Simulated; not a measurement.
**KCdF3 (Pm-3m): phonons and vibrational spectra**

Aim: the phonons of KCdF3 (Pm-3m) at a cell relaxed beforehand at this level. After the zone centre comes a 4×4×4 q mesh on a 8×8×8 k mesh.

Program: an electronic-structure code. Level of theory: DFT PBEsol, scalar-relativistic, plane waves, PAW; PAW set soft_1. Results are calculated unless marked as measured.

**1. Starting point**

Symmetry: Pm-3m, No. 221, cubic system. Conventional cell: a = 4.385 Å, b = 4.385 Å, c = 4.385 Å, α = 90.00°, β = 90.00°, γ = 90.00°. Nearest to K lie 12 F at 3.10 Å. Nearest to Cd lie 6 F at 2.19 Å. Nearest to F lie 2 Cd at 2.19 Å and 4 K at 3.10 Å. Farther neighbours and most contacts between anions are not listed.

**2. Modes at Γ**

The cell comes from relaxations at this level that are not shown. The zone centre comes first: it holds the modes that light can see, as far as symmetry allows. The response to a homogeneous field gives the Born charges and the dielectric tensor, and its change with displacement the Raman tensors.

Contents of input.yaml:

```yaml
crystal:
  lattice:
    - [4.3853585298, 0.0, 0.0]
    - [0.0, 4.3853585298, 0.0]
    - [0.0, 0.0, 4.3853585298]
  atoms:
    - { symbol: K, position: [0.0, 0.0, 0.0] }
    - { symbol: Cd, position: [0.5, 0.5, 0.5] }
    - { symbol: F, position: [0.0, 0.5, 0.5] }
    - { symbol: F, position: [0.5, 0.0, 0.5] }
    - { symbol: F, position: [0.5, 0.5, 0.0] }
kpoints:
  mp_grid: { grid: [8, 8, 8] }
hamiltonian:
  xc: pbesol
  pseudopotentials: { kind: paw, paw: { folder: soft_1 }, xc_functional: pbe }
scf:
  occupations: { method: fixed }
output:
  eigenvalues: true
phonons:
  method: dfpt
  dielectric: true
  rigid_motions: translations
  raman: true
```

Launch:

```sh
$ dft run input.yaml --threads 4 --pin off --max-ram 10240MiB --backend cpu --events-out ev --progress --plain --runs-dir out
```

Numbers of over 12 decimals in the logs are rounded to 6 here.

What it wrote:

```text
Engine: dft, aarch64-unknown-linux-gnu
Pseudopotentials: kind: paw
Pseudopotential: K, paw, valence charge 9, recommended cutoff 420 eV (normal), soft_1/K.paw
Pseudopotential: Cd, paw, valence charge 20, recommended cutoff 420 eV (normal), soft_1/Cd.paw
Pseudopotential: F, paw, valence charge 7, recommended cutoff 420 eV (normal), soft_1/F.paw
Functional definition: PBEsol
  exchange = pbesol_x
  correlation = pbesol_c
Crystal: 5 atoms, lattice volume = 84.336 Å³
Basis set: ecut = 420 eV, 1647 PW (Γ), exchange–correlation on 60×60×60 points (8 copies of the dense FFT grid, shifted against one another)
Bands: 30, of which v1, the nominal top of the filled ones, is band 25 counted from 1 (24 counted from 0)
Symmetry: 48 space group operations
k-points: 170 of 512 (irreducible under 2 space group operations, time reversal used)
Non-local potential: K, projectors of the file, l = 0: 3, l = 1: 2, l = 2: 2
Non-local potential: Cd, projectors of the file, l = 0: 3, l = 1: 2, l = 2: 2, l = 3: 1
Non-local potential: F, projectors of the file, l = 0: 2, l = 1: 2, l = 2: 1
PAW form: soft (Blöchl's): semilocal exchange-correlation on the pseudo side does not see the compensation charge
PAW frozen core: K, regenerated for the run's functional, and the local potential with it (the file was generated under x = pbe(κ = 0.804, μ = 0.219515), c = pbe(β = 0.066725))
PAW frozen core: Cd, regenerated for the run's functional, and the local potential with it (the file was generated under x = pbe(κ = 0.804, μ = 0.219515), c = pbe(β = 0.066725))
PAW frozen core: F, regenerated for the run's functional, and the local potential with it (the file was generated under x = pbe(κ = 0.804, μ = 0.219515), c = pbe(β = 0.066725))
PAW one-centre angular grid: K, 110 points (default); XC on 64 Gauss nodes
PAW one-centre angular grid: Cd, 590 points (default); XC on 64 Gauss nodes
PAW one-centre angular grid: F, 110 points (default); XC on 64 Gauss nodes
Initial density: superposition of atomic densities (chi_scale 0.1, normalization cell, long waves kept (reshape's long-wave potential 0.00 eV rms))
Initial wavefunctions: pseudopotential atomic-orbital guess
Functional: x = pbesol(κ = 0.804, μ = 0.123457), c = pbesol(β = 0.046)
SCF iter   1: F=—  HF=-12114.354698 eV  |F-HF|=—  |Δ(HF+E_count)|=         —  Δρ=2.08e-1  dr2=3.07e1  ethr=3.10e-3  ⟨swp⟩=4.3  Hψ=18559  notcnv=0  defer=311
preconditioner: auto → Resta (q_TF=auto, 2.501 Å⁻¹)  ε∞=3.9  [insulator: Δε(μ)=0.661 eV  Ē_g=14.907 eV  n_scr=26 (ndim 8)  ℏωp=25.6 eV  f_vac=0.069  ε∞_Penn≈3.9]
SCF iter   2: F=—  HF=-12105.863074 eV  |F-HF|=—  |Δ(HF+E_count)|=    8.49e0  Δρ=7.21e-2  dr2=2.54e0  ethr=3.10e-3  ⟨swp⟩=4.0  Hψ=13749  notcnv=0  defer=473
SCF iter   3: F=—  HF=-12105.263579 eV  |F-HF|=—  |Δ(HF+E_count)|=   5.99e-1  Δρ=2.21e-2  dr2=4.88e-1  ethr=3.10e-3  ⟨swp⟩=2.0  Hψ=10404  notcnv=0  defer=306
SCF iter   4: F=—  HF=-12105.118533 eV  |F-HF|=—  |Δ(HF+E_count)|=   1.45e-1  Δρ=5.98e-3  dr2=4.24e-2  ethr=9.76e-4  ⟨swp⟩=2.7  Hψ=9221  notcnv=0  defer=474
SCF iter   5: F=—  HF=-12105.114992 eV  |F-HF|=—  |Δ(HF+E_count)|=   3.54e-3  Δρ=2.08e-3  dr2=3.58e-3  ethr=8.47e-5  ⟨swp⟩=2.2  Hψ=9250  notcnv=0  defer=490
SCF iter   6: F=—  HF=-12105.116638 eV  |F-HF|=—  |Δ(HF+E_count)|=   1.65e-3  Δρ=5.35e-4  dr2=1.77e-4  ethr=7.16e-6  ⟨swp⟩=2.9  Hψ=9044  notcnv=0  defer=497
SCF iter   7: F=—  HF=-12105.116760 eV  |F-HF|=—  |Δ(HF+E_count)|=   1.22e-4  Δρ=6.42e-5  dr2=2.67e-6  ethr=3.53e-7  ⟨swp⟩=2.0  Hψ=9330  notcnv=0  defer=490
SCF iter   8: F=—  HF=-12105.116769 eV  |F-HF|=—  |Δ(HF+E_count)|=   8.92e-6  Δρ=1.22e-5  dr2=1.14e-7  ethr=5.35e-9  ⟨swp⟩=2.0  Hψ=8317  notcnv=0  defer=296
SCF iter   9: F=—  HF=-12105.116770 eV  |F-HF|=—  |Δ(HF+E_count)|=   5.94e-7  Δρ=2.20e-6  dr2=4.76e-9  ethr=2.29e-10  ⟨swp⟩=2.0  Hψ=8433  notcnv=0  defer=354
SCF iter  10: F=—  HF=-12105.116770 eV  |F-HF|=—  |Δ(HF+E_count)|=   2.54e-8  Δρ=5.37e-7  dr2=3.53e-10  ethr=9.52e-12  ⟨swp⟩=2.0  Hψ=8295  notcnv=0  defer=375
SCF iter  11: F=-12105.116770 eV  HF=-12105.116770 eV  |F-HF|=4.91e-11  |Δ(HF+E_count)|=  6.42e-10  Δρ=3.55e-7  dr2=7.71e-11  ethr=1.00e-12  ⟨swp⟩=13.3  Hψ=31559  notcnv=0
SCF 1 converged in 11 iterations: F = -12105.116770 eV  dr2 = 7.71e-11
  greatest PAW one-centre occupation: 1.000 electrons in one spin orbital (limit 2), on the Cd atom at site 1 (counted from 0), in its partial waves of l = 1
DFPT response loops at Γ: preconditioner auto → none (the input reference at scf.mixing.eps_inf says where Resta's filter doesn't serve); β = 0.50; Broyden in place of MSR1
── the response to a field inside a basis, on 8×8×8 k-points: an SCF that follows is theirs, and a resumed run solves both again ──
Bands: 26, of which v1, the nominal top of the filled ones, is band 25 counted from 1 (24 counted from 0)
k-points: 20 of 512
Initial density: handed on by an earlier stage of this run
Initial wavefunctions: pseudopotential atomic-orbital guess (no wavefunctions were taken with the density)
Eigensolver: Dense (20 Hₖ)
SCF iter   1: F=—  HF=-12105.090888 eV  |F-HF|=—  |Δ(HF+E_count)|=         —  Δρ=3.96e-4  dr2=2.61e-5  ethr=1.00e-1
preconditioner: auto → Resta (q_TF=auto, 2.501 Å⁻¹)  ε∞=4.7  [insulator: Δε(μ)=3.251 eV  Ē_g=13.636 eV  n_scr=26 (ndim 8)  ℏωp=26.2 eV  f_vac=0.156  ε∞_Penn≈4.7]
SCF iter   2: F=—  HF=-12105.090888 eV  |F-HF|=—  |Δ(HF+E_count)|=   5.56e-8  Δρ=1.51e-4  dr2=7.45e-6  ethr=5.23e-8
SCF iter   3: F=—  HF=-12105.090890 eV  |F-HF|=—  |Δ(HF+E_count)|=   1.53e-6  Δρ=7.67e-5  dr2=1.35e-6  ethr=1.49e-8
SCF iter   4: F=—  HF=-12105.090890 eV  |F-HF|=—  |Δ(HF+E_count)|=   4.75e-7  Δρ=5.63e-6  dr2=1.96e-8  ethr=2.69e-9
SCF iter   5: F=—  HF=-12105.090890 eV  |F-HF|=—  |Δ(HF+E_count)|=   2.72e-9  Δρ=2.23e-6  dr2=3.53e-9  ethr=3.91e-11
SCF iter   6: F=—  HF=-12105.090890 eV  |F-HF|=—  |Δ(HF+E_count)|=   1.46e-9  Δρ=6.97e-7  dr2=6.75e-10  ethr=7.06e-12
SCF iter   7: F=-12105.090890 eV  HF=-12105.090890 eV  |F-HF|=9.09e-12  |Δ(HF+E_count)|=  8.19e-11  Δρ=1.65e-7  dr2=3.82e-11  ethr=1.35e-12
SCF 1 converged in 7 iterations: F = -12105.090890 eV  dr2 = 3.82e-11
DFPT response loops at Γ: mixed as the last ones told, above
DFPT response loops at Γ: mixed as the last ones told, above
DFPT response loops at Γ: mixed as the last ones told, above
SCF converged after 11 iterations
Free energy (F): -12105.116770 eV
Harris-Foulkes:  -12105.116770 eV  (|F-HF|=4.91e-11)
Internal energy: -12105.116770 eV  (E = F + TS)
E sigma→0 (E₀):  -12105.116770 eV
Fermi energy:    3.943386 eV
--- Per-component energies (eV) ---
  E_band       = -697.681908
  E_kinetic    = 1286.147286
  E_local      = -6505.915208  (includes V_loc(G=0)·N_el)
  E_nonlocal   = 402.929841
  E_hartree    = 2789.877534
  E_xc         = -516.046957
  E_vxc        = -652.458318  (∫ρ·V_xc dr)
  E_paw        = -5388.352096  (= ΣΔE_a)
  E_vpaw       = -808.142427  (= ΣTr[D̂ρ^β])
  E_aug_tail   = 0.002202  (compensation charges beyond the density's cutoff)
  E_ewald      = -4174.336546
  E_core_change = 0.577174  (= ΣΔE_core)
  E_smearing   = -0.000000  (= −TS)
  E_closure    = -0.000000  (closes the sum)
  Σ components = -12105.116770   (vs F -12105.116770, Δ=0.00e0)
--- Band table (eV; the first three rows and the last of 170) ---
  k-point 0: bands = [... 21 lower, 2.1032, 2.1631, 2.1631, 2.1631, 6.9032, 12.1362, 12.1362, 12.5074, ... 1 higher]
  k-point 1: bands = [... 21 lower, 2.1114, 2.1256, 2.1738, 2.1738, 7.1701, 12.1583, 12.2339, 12.5995, ... 1 higher]
  k-point 2: bands = [... 21 lower, 2.1096, 2.1096, 2.2236, 2.2236, 7.8869, 11.8975, 12.4788, 13.1197, ... 1 higher]
  k-point 169: bands = [... 21 lower, 2.5232, 2.5232, 3.9434, 3.9434, 11.5804, 11.5804, 11.5804, 12.7265, ... 1 higher]
--- Phonons (Γ-DFPT): 4 representative perturbations + reference, on 170 of 512 k-points (Σ response iterations 14) ---
  k mesh reduced under 2 symmetry operations, with k and −k counted as one. Each operation leaves every solved perturbation unchanged. A smaller set is not considered because the run solves the response to a homogeneous field
  ASR residual: 2.395e-4 → 0.000e0 eV/Å²; symmetrization residual: 8.114e-6 eV/Å²
  ASR residual per site (eV/Å²): 9.25e-5 4.97e-5 2.39e-4 2.39e-4 2.39e-4
  Γ frequencies (cm⁻¹): -42.28 -42.28 -42.28 0.00 0.00 0.00 33.47 33.47 33.47 124.46 124.46 124.46 426.91 426.91 426.91
  ε∞ (high-frequency dielectric tensor):
        2.368157     0.000000     0.000000
        0.000000     2.368157     0.000000
        0.000000     0.000000     2.368157
  softest optical mode at Γ: -42.28 cm⁻¹; the repairs (sum rule, projections) moved no ω² at Γ by more than (2.27 cm⁻¹)²
  Born effective charges Z* (e; rows j = field, columns β = displacement):
    site 0:
         1.19734   -0.00000   -0.00000
        -0.00000    1.19734    0.00000
         0.00000    0.00000    1.19734
    site 1:
         2.32397    0.00000    0.00000
         0.00000    2.32397    0.00000
         0.00000    0.00000    2.32397
    site 2:
        -1.78871    0.00000    0.00000
        -0.00000   -0.86631    0.00000
         0.00000    0.00000   -0.86631
    site 3:
        -0.86631    0.00000    0.00000
        -0.00000   -1.78871    0.00000
         0.00000    0.00000   -0.86631
    site 4:
        -0.86631   -0.00000    0.00000
         0.00000   -0.86631   -0.00000
         0.00000    0.00000   -1.78871
  Z* charge neutrality: 7.583e-8 e pre-enforcement
  k-mesh period / interband length: 35.1 Å / 1.09 Å = 32.24 at k = (0.0000, 0.0000, 0.0000), direct gap 4.740 eV — 14 or more, which is no proof of convergence
  Raman tensors (in the event stream and the table raman_tensors.tsv): an entry may err by 6.2e-4 Å², one of the second-order susceptibility by 1.2e-19 pm/V (basis, points and sum rule); their sum over the sites missed zero by 7.164e-21 Å² ahead of its enforcement
  optical modes at Γ without the LO–TO term, one row a degenerate level:
      ω (cm⁻¹)  modes    IR ((D/Å)²/amu)  static Raman (Å⁴/amu)  depolarisation
        -42.28      3             7.9145                 0.0000               —
         33.47      3             0.0000                 0.0000               —
        124.46      3             2.6828                 0.0000               —
        426.91      3            12.3898                 0.0000               —
  optical modes at Γ + LO–TO along q̂ = [1.0000, 0.0000, 0.0000]:
      ω (cm⁻¹)  modes    IR ((D/Å)²/amu)  static Raman (Å⁴/amu)  depolarisation
        -42.28      2             5.2764                 0.0000               —
         33.47      3             0.0000                 0.0000               —
         93.57      1             0.2012                 0.0000               —
        124.46      2             1.7885                 0.0000               —
        184.69      1             1.8212                 0.0000               —
        426.91      2             8.2598                 0.0000               —
        484.68      1             5.6400                 0.0000               —
  optical modes at Γ + LO–TO along q̂ = [0.0000, 1.0000, 0.0000]:
      ω (cm⁻¹)  modes    IR ((D/Å)²/amu)  static Raman (Å⁴/amu)  depolarisation
        -42.28      2             5.2764                 0.0000               —
         33.47      3             0.0000                 0.0000               —
         93.57      1             0.2012                 0.0000               —
        124.46      2             1.7885                 0.0000               —
        184.69      1             1.8212                 0.0000               —
        426.91      2             8.2598                 0.0000               —
        484.68      1             5.6400                 0.0000               —
  optical modes at Γ + LO–TO along q̂ = [0.0000, 0.0000, 1.0000]:
      ω (cm⁻¹)  modes    IR ((D/Å)²/amu)  static Raman (Å⁴/amu)  depolarisation
        -42.28      2             5.2764                 0.0000               —
         33.47      3             0.0000                 0.0000               —
         93.57      1             0.2012                 0.0000               —
        124.46      2             1.7885                 0.0000               —
        184.69      1             1.8212                 0.0000               —
        426.91      2             8.2598                 0.0000               —
        484.68      1             5.6400                 0.0000               —
```

It took 3.2 min on 4 threads of Arm Neoverse V1, shared host; peak memory 1.8 GiB; 13 min of CPU time.

This step gave:

- gap on the k-mesh: 2.960 eV
- volume per atom: 16.87 Å³
- sum-rule residual before enforcement: 2.39e-4 eV/Å²
- miss of the charge sum rule: 7.58e-8 e
- point group: m-3m
- highest optical mode at the zone centre (no LO-TO term): 426.9 cm⁻¹
- lowest optical zone-centre mode: -42.28 cm⁻¹
- mean high-frequency dielectric constant: 2.368
- largest Born charge (third of the trace): 2.324 e
- top of the zone-centre spectrum with the field: 484.7 cm⁻¹

Without the LO-TO term. Patterns of degenerate modes are one choice out of their space. Modes at Γ, with each element's share of the kinetic energy (negative means imaginary):

```tsv
mode	frequency (cm⁻¹)	symmetry	K %	Cd %	F %
1	-42.3	T1u	64	1	36
2	-42.3	T1u	64	1	36
3	-42.3	T1u	64	1	36
4	0.0	acoustic	19	54	27
5	0.0	acoustic	19	54	27
6	0.0	acoustic	19	54	27
7	33.5	T2u	0	0	100
8	33.5	T2u	0	0	100
9	33.5	T2u	0	0	100
10	124.5	T1u	18	36	47
11	124.5	T1u	18	36	47
12	124.5	T1u	18	36	47
13	426.9	T1u	0	10	90
14	426.9	T1u	0	10	90
15	426.9	T1u	0	10	90
```

Displacements in mode 1 (-42.3 cm⁻¹), the largest set to 1:
```
K1  -0.85  0.76  1.00
Cd2  0.06 -0.05 -0.07
F3   0.15 -0.57 -0.75
F4   0.64 -0.13 -0.75
F5   0.64 -0.57 -0.17
```

Displacements in mode 15 (426.9 cm⁻¹), the largest set to 1:
```
K1   0.00 -0.01  0.00
Cd2  0.00 -0.14  0.05
F3   0.00 -0.09  0.04
F4   0.00  1.00  0.04
F5   0.00 -0.09 -0.39
```

Optical modes at the zone centre, without and with the macroscopic field of the longitudinal modes; each column is sorted by frequency, so a row need not hold one and the same mode. Modes with and without the field, by row:

```tsv
rank among optical modes	no field (cm⁻¹)	q along (1, 0, 0) (cm⁻¹)
1	-42.3	-42.3
2	-42.3	-42.3
3	-42.3	33.5
4	33.5	33.5
5	33.5	33.5
6	33.5	93.6
7	124.5	124.5
8	124.5	124.5
9	124.5	184.7
10	426.9	426.9
11	426.9	426.9
12	426.9	484.7
```

Born charge (rows field, columns displacement) (e), principal values of the symmetric part by kind of site:

```tsv
atom	atoms with these values	low	middle	high	mean
K1	1	1.20	1.20	1.20	1.20
Cd2	1	2.32	2.32	2.32	2.32
F3	3	-1.79	-0.87	-0.87	-1.17
```

In full for F3:

```
-1.79  0.00  0.00
 0.00 -0.87  0.00
 0.00  0.00 -0.87
```

High-frequency dielectric tensor:

```
2.37 0.00 0.00
0.00 2.37 0.00
0.00 0.00 2.37
```

Transverse modes; imaginary modes are left out. Infrared lines, with heights relative to the strongest:

```tsv
position (cm⁻¹)	label	relative intensity
34	T2u	0.0
124	T1u	22
427	T1u	100
```

Before it was imposed, the acoustic sum rule was missed by 2.4e-4 eV/Å² and the charge sum rule by 7.6e-8 e. Small misses are needed for a sound result but don't prove that mesh and cutoff are converged. The lowest optical mode is imaginary, 42.3i cm⁻¹, so the energy falls along it.

[end of part 1 of 2]

[Logs are printed without paths, hosts, clocks, repeated set-up lines and the standing remarks that a program may print on its own settings, such as how far it seeks lower states.]

[Hosts, paths, dates, database ids (printed as entryN), source tags and the programs' standing remarks are cut or masked in the printed files.]
